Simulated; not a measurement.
**O_i (4-fold void) (−1) in a 96-atom cell of SiO2 (P4_2/mnm)**

One charge state (−1) of a self-interstitial in SiO2 (P4_2/mnm), run in a cell of 96 host atoms with 1 O put in.

Program: an electronic-structure code. Level of theory: plane-wave PAW DFT, r2SCAN; relaxation and single points of a defect supercell at fixed charge in a uniform background. Results are calculated unless marked as measured.

**1. Starting point**

The cell holds 97 atoms: 32 Si and 65 O. Cell: a = 9.926 Å, b = 9.926 Å, c = 11.836 Å, α = 53.4°, β = 53.4°, γ = 73.2°. It derives from SiO2 (space group P4_2/mnm). Nearest the centre at fractional (0.688, 0.438, 0.562): O97 at 0.00 Å, O68 at 1.66 Å, O89 at 1.66 Å, O83 at 1.66 Å, O70 at 1.66 Å, Si62 at 2.20 Å, Si85 at 2.20 Å, Si52 at 2.20 Å. The cell carries charge −1.

Known beforehand: the electronic dielectric constant, (3.41, 3.41, 3.58), and the static one, (11.60, 11.60, 9.01), computed on the host (DFPT, PBEsol, on the r2SCAN cell), and a cell off the functional's own equilibrium shifts the ionic part.

The cell's shortest repeat is 9.9 Å.

The run is spin-polarised, with the moment locked to 1 μB.

**2. Geometry, r2SCAN**

Each atom starts 0.05 Å or so off its site in a random direction: a symmetric start keeps its symmetry, and would miss off-centre moves and Jahn–Teller distortions. Forces are taken at one point at (¼, ¼, ¼). The cell holds 1 electron more than the neutral one, with a uniform background that keeps it neutral on the whole. The electron count is odd, so at least one spin is unpaired; this run locks the moment at 1 μB.

Contents of qm1_M1.relax/input.yaml:

```yaml
crystal:
  lattice:
    - [0.0, 8.36959071, 5.3368095]
    - [8.36959071, 0.0, 5.3368095]
    - [8.36959071, 8.36959071, 0.0]
  atoms:
    - { symbol: Si, position: [0.0, 0.0, 0.0] }
    - { symbol: Si, position: [0.25, 0.25, 0.25] }
[... 5 atom lines left out ...]
    - { symbol: O, position: [0.25, 0.25, 0.09694833] }
    - { symbol: O, position: [0.02805167, 0.22194833, 0.375] }
[... 4 atom lines left out ...]
    - { symbol: Si, position: [0.25, 0.25, 0.75] }
[... 1 atom line left out ...]
    - { symbol: Si, position: [0.375, 0.375, 0.875] }
[... 1 atom line left out ...]
    - { symbol: O, position: [0.25, 0.25, 0.90305167] }
[... 3 atom lines left out ...]
    - { symbol: O, position: [0.27805167, 0.47194833, 0.625] }
[... 1 atom line left out ...]
    - { symbol: O, position: [0.47194833, 0.27805167, 0.625] }
[... 2 atom lines left out ...]
    - { symbol: Si, position: [0.125, 0.625, 0.125] }
[... 1 atom line left out ...]
    - { symbol: O, position: [0.0, 0.5, 0.15305167] }
[... 1 atom line left out ...]
    - { symbol: O, position: [0.0, 0.5, 0.34694833] }
[... 1 atom line left out ...]
    - { symbol: O, position: [0.02805167, 0.72194833, 0.375] }
[... 1 atom line left out ...]
    - { symbol: O, position: [0.22194833, 0.52805167, 0.375] }
[... 1 atom line left out ...]
    - { symbol: Si, position: [0.0, 0.5, 0.5] }
[... 3 atom lines left out ...]
    - { symbol: O, position: [0.0, 0.5, 0.65305167] }
[... 5 atom lines left out ...]
    - { symbol: O, position: [0.22194833, 0.52805167, 0.875] }
    - { symbol: O, position: [0.47194833, 0.77805167, 0.625] }
    - { symbol: Si, position: [0.5, 0.0, 0.0] }
[... 2 atom lines left out ...]
    - { symbol: Si, position: [0.875, 0.375, 0.375] }
[... 1 atom line left out ...]
    - { symbol: O, position: [0.75, 0.25, 0.40305167] }
[... 7 atom lines left out ...]
    - { symbol: Si, position: [0.75, 0.25, 0.75] }
    - { symbol: Si, position: [0.625, 0.125, 0.625] }
[... 1 atom line left out ...]
    - { symbol: O, position: [0.5, 0.0, 0.65305167] }
    - { symbol: O, position: [0.75, 0.25, 0.90305167] }
    - { symbol: O, position: [0.5, 0.0, 0.84694833] }
    - { symbol: O, position: [0.75, 0.25, 0.59694833] }
    - { symbol: O, position: [0.52805167, 0.22194833, 0.875] }
    - { symbol: O, position: [0.77805167, 0.47194833, 0.625] }
    - { symbol: O, position: [0.72194833, 0.02805167, 0.875] }
    - { symbol: O, position: [0.97194833, 0.27805167, 0.625] }
[... 1 atom line left out ...]
    - { symbol: Si, position: [0.75, 0.75, 0.25] }
[... 1 atom line left out ...]
    - { symbol: Si, position: [0.875, 0.875, 0.375] }
[... 1 atom line left out ...]
    - { symbol: O, position: [0.75, 0.75, 0.40305167] }
    - { symbol: O, position: [0.5, 0.5, 0.34694833] }
    - { symbol: O, position: [0.75, 0.75, 0.09694833] }
    - { symbol: O, position: [0.52805167, 0.72194833, 0.375] }
    - { symbol: O, position: [0.77805167, 0.97194833, 0.125] }
    - { symbol: O, position: [0.72194833, 0.52805167, 0.375] }
    - { symbol: O, position: [0.97194833, 0.77805167, 0.125] }
    - { symbol: Si, position: [0.5, 0.5, 0.5] }
[... 1 atom line left out ...]
    - { symbol: Si, position: [0.625, 0.625, 0.625] }
[... 1 atom line left out ...]
    - { symbol: O, position: [0.5, 0.5, 0.65305167] }
[... 1 atom line left out ...]
    - { symbol: O, position: [0.5, 0.5, 0.84694833] }
    - { symbol: O, position: [0.75, 0.75, 0.59694833] }
[... 1 atom line left out ...]
    - { symbol: O, position: [0.77805167, 0.97194833, 0.625] }
[... 2 atom lines left out ...]
    - { symbol: O, position: [0.6875, 0.4375, 0.5625] }
  host:
    repeats: [2, 2, 2]
    atoms:
      - { symbol: Si, position: [0.0, 0.0, 0.0] }
      - { symbol: Si, position: [0.5, 0.5, 0.5] }
      # ... 10 more atoms of the perfect host
total_charge: -1
basis:
  ecutwfc: 500
  xc_grid: 2
hamiltonian:
  xc: r2scan
  pseudopotentials: { kind: paw, paw: { folder: soft_1 } }
kpoints:
  mp_grid: { grid: [1, 1, 1], shift: [0.25, 0.25, 0.25] }
magnetization:
  spin_polarized: true
  initial_magnetization: 1
  spin_locking: { lock_magnetization: hard }
scf:
  occupations: { method: fixed }
  max_iter: 80
output:
  forces: true
  charged_corrections:
    epsilon: [3.41, 3.41, 3.58]
    static_epsilon: [11.6, 11.6, 9.01]
    defect_position: [0.6875, 0.4375, 0.5625]
relax:
  f_tol: 0.02
  max_steps: 80
  random_displacement: { amplitude: 0.05, seed: 9890 }
checkpoint:
  write: "../qm1_M1.relax.run"
  compress: false
  write_wavefunctions: true
  write_every: 100000
```

Launch:

```sh
$ dft run input.yaml --threads 4 --pin off --max-ram 15073MiB --backend cpu --events-out ev --progress --plain --runs-dir out
```

Numbers of over 12 decimals in the logs are rounded to 6 here.

The program printed:

```text
[... repeated set-up lines and file paths are left out, and long positions are rounded to six places ...]
Warning: This run holds its total moment fixed (magnetization.spin_locking.lock_magnetization: hard) and mixes its density by anderson or broyden (scf.mixing.algorithm, typed or taken by auto). [...]
Engine: dft, aarch64-unknown-linux-gnu
Pseudopotentials: kind: paw
Pseudopotential: Si, paw, valence charge 4, recommended cutoff 500 eV (meta_gga), soft_1/Si.paw
Pseudopotential: O, paw, valence charge 6, recommended cutoff 500 eV (meta_gga), soft_1/O.paw
Functional definition: r2SCAN
  parameter k0 = 0.174
  parameter k1 = 0.065
  parameter a1 = 4.9479
  exchange = r2scan_x(k0 = k0, k1 = k1, a1 = a1)
  correlation = r2scan_c
Crystal: 97 atoms, lattice volume = 747.688 Å³
Basis set: ecut = 500 eV, 18959 PW (Γ), exchange–correlation on 150×150×180 points (8 copies of the dense FFT grid, shifted against one another)
Bands: 357, of which v1, the nominal top of the filled ones, is band 260 counted from 1 (259 counted from 0)
Symmetry: 1 space group operations
k-points: 1
Non-local potential: Si, projectors of the file, l = 0: 2, l = 1: 2, l = 2: 1
Non-local potential: O, projectors of the file, l = 0: 2, l = 1: 2, l = 2: 1
PAW form: soft (Blöchl's): semilocal exchange-correlation on the pseudo side does not see the compensation charge
PAW frozen core: Si, regenerated for the run's functional (the file was generated under x = pbe(κ = 0.804, μ = 0.219515), c = pbe(β = 0.066725))
PAW frozen core: O, regenerated for the run's functional (the file was generated under x = pbe(κ = 0.804, μ = 0.219515), c = pbe(β = 0.066725))
PAW one-centre angular grid: Si, 302 points (default); XC on 160 Gauss nodes
PAW one-centre angular grid: O, 302 points (default); XC on 160 Gauss nodes
Initial density: superposition of atomic densities (chi_scale 0.1, normalization cell, long waves kept (reshape's long-wave potential 0.19 eV rms))
Starting moments: Σ|m| = 1 μB on 97 of 97 sites
Initial wavefunctions: pseudopotential atomic-orbital guess
Functional: x = r2scan, c = r2scan; τ floored in thin density (d = 2e-4 eV/Å³)
SCF iter   1: F=—  HF=-57497.880268 eV  |F-HF|=—  |Δ(HF+E_count)|=         —  Δρ=7.52e-2 (↑7.52e-2 ↓7.40e-2)  dr2=1.35e2  dr2_τ=4.69e0  dr2_m=7.92e-1  M=1.000 μB ∫|m|=1.036 μB  β_m=1.20  ethr=3.10e-3  ⟨swp⟩=5.0  Hψ=2336  notcnv=0  defer=182
preconditioner: auto → Resta (q_TF=auto, 2.567 Å⁻¹)  ε∞=3.2  [insulator: Δε(μ)=0.896 eV  Ē_g=20.919 eV  n_scr=200 (ndim 8)  ℏωp=30.9 eV  f_vac=0.000  ε∞_Penn≈3.2]
spin=Collinear: Resta preconditioning applied to the charge; magnetization (m = ρ↑ − ρ↓) channel mixes plain (no charge-response kernel on spin).
SCF iter   2: F=—  HF=-57481.156305 eV  |F-HF|=—  |Δ(HF+E_count)|=    1.67e1  Δρ=4.07e-2 (↑4.03e-2 ↓4.07e-2)  dr2=4.03e1  dr2_τ=4.32e-1  dr2_m=9.69e-3  M=1.000 μB ∫|m|=1.222 μB  β_m=1.20  ethr=3.10e-3  ⟨swp⟩=4.5  Hψ=1267  notcnv=0  defer=189  κ⁻¹=1.0e0(r=1)
SCF iter   3: F=—  HF=-57480.321144 eV  |F-HF|=—  |Δ(HF+E_count)|=   8.35e-1  Δρ=1.91e-2 (↑1.90e-2 ↓1.91e-2)  dr2=4.61e0  dr2_τ=9.97e-2  dr2_m=9.03e-3  M=1.000 μB ∫|m|=1.206 μB  β_m=1.20  ethr=3.10e-3  ⟨swp⟩=3.5  Hψ=1237  notcnv=0  defer=186  κ⁻¹=6.4e-2(r=2)
SCF iter   4: F=—  HF=-57481.210315 eV  |F-HF|=—  |Δ(HF+E_count)|=   8.89e-1  Δρ=1.23e-2 (↑1.23e-2 ↓1.23e-2)  dr2=1.55e0  dr2_τ=4.61e-2  dr2_m=9.49e-4  M=1.000 μB ∫|m|=1.167 μB  β_m=1.20  ethr=8.88e-4  ⟨swp⟩=2.0  Hψ=739  notcnv=0  defer=186  κ⁻¹=7.9e-3(r=3)
SCF iter   5: F=—  HF=-57481.610215 eV  |F-HF|=—  |Δ(HF+E_count)|=   4.00e-1  Δρ=2.51e-3 (↑2.51e-3 ↓2.34e-3)  dr2=6.89e-2  dr2_τ=2.47e-3  dr2_m=1.09e-3  M=1.000 μB ∫|m|=1.167 μB  β_m=1.20  ethr=2.98e-4  ⟨swp⟩=4.0  Hψ=1070  notcnv=0  defer=191  κ⁻¹=8.1e-4(r=4)
SCF iter   6: F=—  HF=-57481.628548 eV  |F-HF|=—  |Δ(HF+E_count)|=   1.83e-2  Δρ=7.27e-4 (↑6.93e-4 ↓7.27e-4)  dr2=6.05e-3  dr2_τ=3.24e-4  dr2_m=2.54e-4  M=1.000 μB ∫|m|=1.171 μB  β_m=1.20  ethr=1.33e-5  ⟨swp⟩=3.0  Hψ=1030  notcnv=0  defer=191  κ⁻¹=2.7e-4(r=5)
SCF iter   7: F=—  HF=-57481.630277 eV  |F-HF|=—  |Δ(HF+E_count)|=   1.73e-3  Δρ=4.74e-4 (↑4.71e-4 ↓4.74e-4)  dr2=2.67e-3  dr2_τ=1.24e-4  dr2_m=6.15e-6  M=1.000 μB ∫|m|=1.174 μB  β_m=1.20  ethr=1.17e-6  ⟨swp⟩=2.0  Hψ=1024  notcnv=0  defer=191  κ⁻¹=1.3e-5(r=6)
SCF iter   8: F=—  HF=-57481.630441 eV  |F-HF|=—  |Δ(HF+E_count)|=   1.65e-4  Δρ=1.54e-4 (↑1.54e-4 ↓1.49e-4)  dr2=3.55e-4  dr2_τ=1.35e-5  dr2_m=3.29e-6  M=1.000 μB ∫|m|=1.175 μB  β_m=1.20  ethr=5.14e-7  ⟨swp⟩=2.0  Hψ=931  notcnv=0  defer=191  κ⁻¹=3.6e-6(r=7)
SCF iter   9: F=—  HF=-57481.630598 eV  |F-HF|=—  |Δ(HF+E_count)|=   1.57e-4  Δρ=4.76e-5 (↑4.74e-5 ↓4.76e-5)  dr2=4.21e-5  dr2_τ=6.73e-7  dr2_m=1.59e-7  M=1.000 μB ∫|m|=1.175 μB  β_m=1.20  ethr=6.85e-8  ⟨swp⟩=2.0  Hψ=1053  notcnv=0  defer=191  κ⁻¹=4.2e-7(r=8)
SCF iter  10: F=-57481.630587 eV  HF=-57481.630593 eV  |F-HF|=5.92e-6  |Δ(HF+E_count)|=   5.06e-6  Δρ=2.36e-5 (↑2.36e-5 ↓2.35e-5)  dr2=8.93e-6  dr2_τ=1.97e-7  dr2_m=8.95e-8  M=1.000 μB ∫|m|=1.175 μB  ethr=1.93e-9  ⟨swp⟩=4.0  Hψ=1767  notcnv=0
SCF 1 converged in 10 iterations: F = -57481.630587 eV  dr2 = 8.93e-6
  greatest PAW one-centre occupation: 0.933 electrons in one spin orbital (limit 2), on the O atom at site 96 (counted from 0), in its partial waves of l = 0
relax step   1: F+E_penalty+E_count = -57481.63058745 eV  Δ(F+E_penalty+E_count) = +0.000e0 eV  max|allowed force component| = 1.057e1 eV/Å  Δτ_max = 0.0000 Å  (10 SCF iters, dr2 threshold 1.00e-5 eV, accepted)
[... the SCF cycles and remarks between the steps are left out from here to the last step ...]
relax step   2: F+E_penalty+E_count = -57490.30383919 eV  Δ(F+E_penalty+E_count) = -8.673e0 eV  max|allowed force component| = 5.419e0 eV/Å  Δτ_max = 0.1967 Å  (8 SCF iters, dr2 threshold 1.00e-4 eV, accepted)
relax step   3: F+E_penalty+E_count = -57493.77080277 eV  Δ(F+E_penalty+E_count) = -3.467e0 eV  max|allowed force component| = 2.629e0 eV/Å  Δτ_max = 0.2000 Å  (8 SCF iters, dr2 threshold 1.00e-4 eV, accepted)
relax step   4: F+E_penalty+E_count = -57494.85313568 eV  Δ(F+E_penalty+E_count) = -1.082e0 eV  max|allowed force component| = 1.068e0 eV/Å  Δτ_max = 0.2000 Å  (7 SCF iters, dr2 threshold 1.00e-4 eV, accepted)
relax step   5: F+E_penalty+E_count = -57495.24929913 eV  Δ(F+E_penalty+E_count) = -3.962e-1 eV  max|allowed force component| = 1.323e0 eV/Å  Δτ_max = 0.1941 Å  (7 SCF iters, dr2 threshold 1.00e-4 eV, accepted)
[...]
SCF iter   2: F=—  HF=-57495.897102 eV  |F-HF|=—  |Δ(HF+E_count)|=   1.36e-3  Δρ=1.51e-4 (↑1.51e-4 ↓1.39e-4)  dr2=3.25e-4  dr2_τ=3.27e-6  dr2_m=2.45e-6  M=1.000 μB ∫|m|=1.132 μB  β_m=1.20  ethr=1.33e-7  ⟨swp⟩=3.0  Hψ=1256  notcnv=0  defer=191  κ⁻¹=1.0e0(r=1)
SCF iter   3: F=—  HF=-57495.897061 eV  |F-HF|=—  |Δ(HF+E_count)|=   4.10e-5  Δρ=9.37e-5 (↑9.15e-5 ↓9.37e-5)  dr2=1.34e-4  dr2_τ=1.16e-6  dr2_m=3.07e-7  M=1.000 μB ∫|m|=1.132 μB  β_m=1.20  ethr=6.26e-8  ⟨swp⟩=2.0  Hψ=921  notcnv=0  defer=184  κ⁻¹=2.9e-2(r=2)
SCF iter   4: F=—  HF=-57495.897035 eV  |F-HF|=—  |Δ(HF+E_count)|=   2.53e-5  Δρ=2.58e-5 (↑2.58e-5 ↓2.49e-5)  dr2=8.62e-6  dr2_τ=1.88e-7  dr2_m=2.32e-7  M=1.000 μB ∫|m|=1.132 μB  β_m=1.20  ethr=2.57e-8  ⟨swp⟩=2.5  Hψ=985  notcnv=0  defer=184  κ⁻¹=3.6e-3(r=3)
SCF iter   5: F=—  HF=-57495.897732 eV  |F-HF|=—  |Δ(HF+E_count)|=   6.96e-4  Δρ=1.62e-5 (↑1.62e-5 ↓1.61e-5)  dr2=3.41e-6  dr2_τ=7.23e-8  dr2_m=7.90e-9  M=1.000 μB ∫|m|=1.132 μB  β_m=1.20  ethr=1.66e-9  ⟨swp⟩=2.0  Hψ=921  notcnv=0  defer=184  κ⁻¹=6.2e-4(r=4)
SCF iter   6: F=—  HF=-57495.897733 eV  |F-HF|=—  |Δ(HF+E_count)|=   1.04e-6  Δρ=5.96e-6 (↑5.14e-6 ↓5.96e-6)  dr2=3.82e-7  dr2_τ=1.20e-8  dr2_m=1.33e-8  M=1.000 μB ∫|m|=1.132 μB  β_m=1.20  ethr=6.58e-10  ⟨swp⟩=2.5  Hψ=986  notcnv=0  defer=184  κ⁻¹=1.0e-4(r=5)
SCF iter   7: F=-57495.897733 eV  HF=-57495.897733 eV  |F-HF|=9.58e-9  |Δ(HF+E_count)|=   9.13e-8  Δρ=2.63e-6 (↑2.63e-6 ↓2.63e-6)  dr2=9.65e-8  dr2_τ=2.41e-9  dr2_m=5.85e-10  M=1.000 μB ∫|m|=1.132 μB  ethr=1.93e-11  ⟨swp⟩=4.0  Hψ=2151  notcnv=0
SCF 11 converged in 7 iterations: F = -57495.897733 eV  dr2 = 9.65e-8
relax step  11: F+E_penalty+E_count = -57495.89773305 eV  Δ(F+E_penalty+E_count) = -5.189e-4 eV  max|allowed force component| = 1.870e-2 eV/Å  Δτ_max = 0.0070 Å  (7 SCF iters, accepted)
NSCF: frozen V_eff on 1 k-points
the band table was solved once a step of the walk had ended and its energy, with any forces and stress, was formed, with the checks that follow a solve (3566 applications of the Hamiltonian). They found nothing against the state; [...]
iter 1 solved again at ethr=1.86e-11 eV; its pass at ethr=3.10e-3 eV (dr2=9.64e-8 eV) is discarded
SCF iter   1: F=—  HF=-57495.897733 eV  |F-HF|=—  |Δ(HF+E_count)|=         —  Δρ=2.63e-6 (↑2.63e-6 ↓2.63e-6)  dr2=9.65e-8  dr2_τ=2.41e-9  dr2_m=5.86e-10  M=1.000 μB ∫|m|=1.132 μB  β_m=1.20  ethr=1.86e-11  ⟨swp⟩=1.0  Hψ=1984  notcnv=0
SCF iter   2: F=-57495.897733 eV  HF=-57495.897733 eV  |F-HF|=1.44e-8  |Δ(HF+E_count)|=   1.08e-8  Δρ=1.83e-6 (↑1.80e-6 ↓1.83e-6)  dr2=4.65e-8  dr2_τ=1.15e-9  dr2_m=1.71e-10  M=1.000 μB ∫|m|=1.132 μB  ethr=1.86e-11  ⟨swp⟩=3.5  Hψ=1633  notcnv=0
SCF 12 converged in 2 iterations: F = -57495.897733 eV  dr2 = 4.65e-8
NSCF: frozen V_eff on 1 k-points
the band table was solved once a step of the walk had ended and its energy, with any forces and stress, was formed, with the checks that follow a solve (2293 applications of the Hamiltonian). They found nothing against the state; [...]
SCF converged after 2 iterations
Stability not checked: this state was not tested for a lower state beside it, because the mixer in use, unlike msr1, does not test its closes by its own steps (another_mixer; see scf.mixing.algorithm and scf.lower_state_search)
Magnetization: 1.0000 μB (260.0000 up, 259.0000 down)
Absolute magnetization: 1.1322 μB (∫|ρ↑−ρ↓|, with the PAW one-centre terms)
Spin contamination: 0.0052 ħ² per cell (⟨S²⟩ above its minimum at these occupations)
Per-site moments (μB) at R_I (Å): [(-2.137806089454373e-6, 0.721446), (2.0031527080598697e-6, 0.723290), (-5.124522608813106e-6, 0.702197), [... 94 left out ...]
Free energy (F): -57495.897733 eV
Harris-Foulkes:  -57495.897733 eV  (|F-HF|=1.44e-8)
Internal energy: -57495.897733 eV  (E = F + TS)
E sigma→0 (E₀):  -57495.897733 eV
Fermi energy:    11.719948 (↑ 11.719948, ↓ 10.289551) eV
--- Per-component energies (eV) ---
  E_band       = 749.562344
  E_kinetic    = 12910.179697
  E_local      = -19565.457745  (includes V_loc(G=0)·N_el)
  E_nonlocal   = 3988.502376
  E_hartree    = 7233.637029
  E_xc         = -6439.921860
  E_vxc        = -8481.585161  (∫ρ·V_xc dr)
  E_paw        = -27368.983693  (= ΣΔE_a)
  E_vpaw       = -3073.716061  (= ΣTr[D̂ρ^β])
  E_aug_tail   = 0.020069  (compensation charges beyond the density's cutoff)
  E_vtau       = 504.346756  (kinetic-family band-sum trace: ∫τ·v_τ [+ j·A + Jᵃ·Aᵃ] dr)
  E_ewald      = -28249.351574
  E_core_change = -4.522032  (= ΣΔE_core)
  E_smearing   = -0.000000  (= −TS)
  E_closure    = 0.000000  (closes the sum)
  E_deformation_potential = -19.337170  (in the stress; not in F)
  Σ components = -57495.897733   (vs F -57495.897733, Δ=0.00e0)
--- Forces (eV/Å), atoms counted from 1 ---
  atom   1  Si     0.00017935     0.00085803    -0.00020704
  atom   2  Si     0.00054943     0.00199938     0.00205955
  [... 49 atoms left out ...]
  atom  52  Si     0.00187065     0.00249027    -0.00724855
  [... 9 atoms left out ...]
  atom  62  Si    -0.00417368     0.00010243    -0.00707394
  [... 5 atoms left out ...]
  atom  68  O      0.00192673     0.00023477     0.00063259
  atom  69  O      0.00036146     0.00364897     0.00075667
  atom  70  O      0.00260341     0.00743774     0.00389734
  [... 12 atoms left out ...]
  atom  83  O      0.00087201    -0.00317928    -0.00307769
  [... 1 atom left out ...]
  atom  85  Si     0.01864223     0.00733248    -0.00913765
  [... 1 atom left out ...]
  atom  87  Si     0.00325546    -0.00446710    -0.00412555
  [... 1 atom left out ...]
  atom  89  O     -0.01051072     0.01391014     0.01212972
  [... 7 atoms left out ...]
  atom  97  O     -0.01090322     0.00561585     0.01462041
  max |Σ_I F_I| component: 3.71e-3 eV/Å
--- Charged-cell corrections in eV (Makov–Payne, q = -1.000 e, ε = [11.600, 11.600, 9.010]) ---
  F (periodic)     = -57495.897733  (uncorrected; the corrections below are reported, never added to it)
  E_corr1          = +0.214881  (monopole, q²α_M/2ε̄L, of the cell on which ε is isotropic)
  F Makov-Payne    = -57495.682852  (F + E_corr1; no measured alignment; for a localised charge, not one spread in a band: unchecked)
  no potential alignment in this run, which stands beside a crystal: run the host's input off dft write-host-input, and read the two finished runs by dft place-levels (neither reads a slab, a wire or a sheet, whose cell leaves a vacuum)
--- Band table (eV) ---
  k-point 0 ↑: bands = ["-13.3178", "-12.6183", "-12.4400", "-12.3680", [... 349 left out ...] "24.0836", "24.1329", "24.1671", "24.2193"]
  k-point 0 ↓: bands = ["-13.2895", "-12.5808", "-12.3664", "-12.3442", [... 349 left out ...] "24.0914", "24.1419", "24.1787", "24.2312"]
--- Relaxed structure (11 steps of the walk, 11 accepted, 0 SCFs on fresh bases) ---
  F+E_penalty+E_count = -57495.89773305 eV   max|allowed force component| = 1.870e-2 eV/Å
  atoms:
    - { symbol: Si, position: [0.002010, -0.000781, -0.001742] }
    - { symbol: Si, position: [0.251506, 0.248865, 0.250239] }
    [... 49 atoms left out ...]
    - { symbol: Si, position: [0.875579, 0.377451, 0.372967] }
    [... 9 atoms left out ...]
    - { symbol: Si, position: [0.753524, 0.252176, 0.748010] }
    [... 5 atoms left out ...]
    - { symbol: O, position: [0.756071, 0.249187, 0.594249] }
    - { symbol: O, position: [0.527923, 0.223732, 0.872602] }
    - { symbol: O, position: [0.796131, 0.470705, 0.632454] }
    [... 12 atoms left out ...]
    - { symbol: O, position: [0.733817, 0.531493, 0.348250] }
    [... 1 atom left out ...]
    - { symbol: Si, position: [0.501922, 0.499227, 0.511750] }
    [... 1 atom left out ...]
    - { symbol: Si, position: [0.639776, 0.623904, 0.618557] }
    [... 1 atom left out ...]
    - { symbol: O, position: [0.390225, 0.505595, 0.694000] }
    [... 7 atoms left out ...]
    - { symbol: O, position: [0.612861, 0.493014, 0.588802] }
```

The job ended after 7.6 min (4 threads of Arm Neoverse V2, shared host; peak memory 4.2 GiB; 30 min of CPU time).

Relaxation path:

```tsv
step	energy less that of the first step (eV)	largest force component (eV/Å)
1	0.0000	10.5660
2	-8.6733	5.4187
3	-12.1402	2.6294
4	-13.2225	1.0677
5	-13.6187	1.3230
6	-13.8742	0.5448
7	-13.9116	0.7393
8	-14.0161	0.9308
9	-14.2573	0.2854
10	-14.2666	0.0595
11	-14.2671	0.0187
```

The atoms that moved most (Å, from the sites as typed, ahead of the random displacement):

```tsv
atom	dx	dy	dz	length
O89	0.390	-0.577	-0.556	0.891
O97	0.685	-0.406	-0.102	0.803
O83	-0.194	-0.126	0.082	0.246
O22	-0.151	-0.174	-0.068	0.240
O70	0.053	0.213	0.090	0.237
O47	0.194	0.077	-0.077	0.223
Si85	0.093	0.113	0.007	0.147
Si87	-0.062	0.069	0.073	0.118
```

The largest force component ends at 0.0187 eV/Å, within the tolerance of 0.02 eV/Å. The energy fell by 14.27 eV, counted from the randomly displaced start.

Neighbours of O97 at the end:

```tsv
atom	distance (Å)
Si87	1.656
Si85	1.772
O89	1.787
O70	2.092
O83	2.142
O78	2.306
O68	2.412
Si16	2.468
O69	2.522
```

Among the bonds that opened: O89–Si87 1.76 to 2.47 Å.

Among the atoms that came to bonding distance: Si87–O97 1.66 Å (from 2.20).

(Continued in part 2 of 2.)

[Logs are printed without paths, hosts, clocks, repeated set-up lines and the standing remarks that a program may print on its own settings, such as how far it seeks lower states.]

[Hosts, paths, dates, database ids (printed as entryN), source tags and the programs' standing remarks are cut or masked in the printed files.]

[A defect's name tells the site on which it was built; relaxed atoms can leave that site.]

[For some hosts the program warned that the k-mesh of the response run may be too coarse for force constants and the static dielectric constant; such warnings are not shown here.]
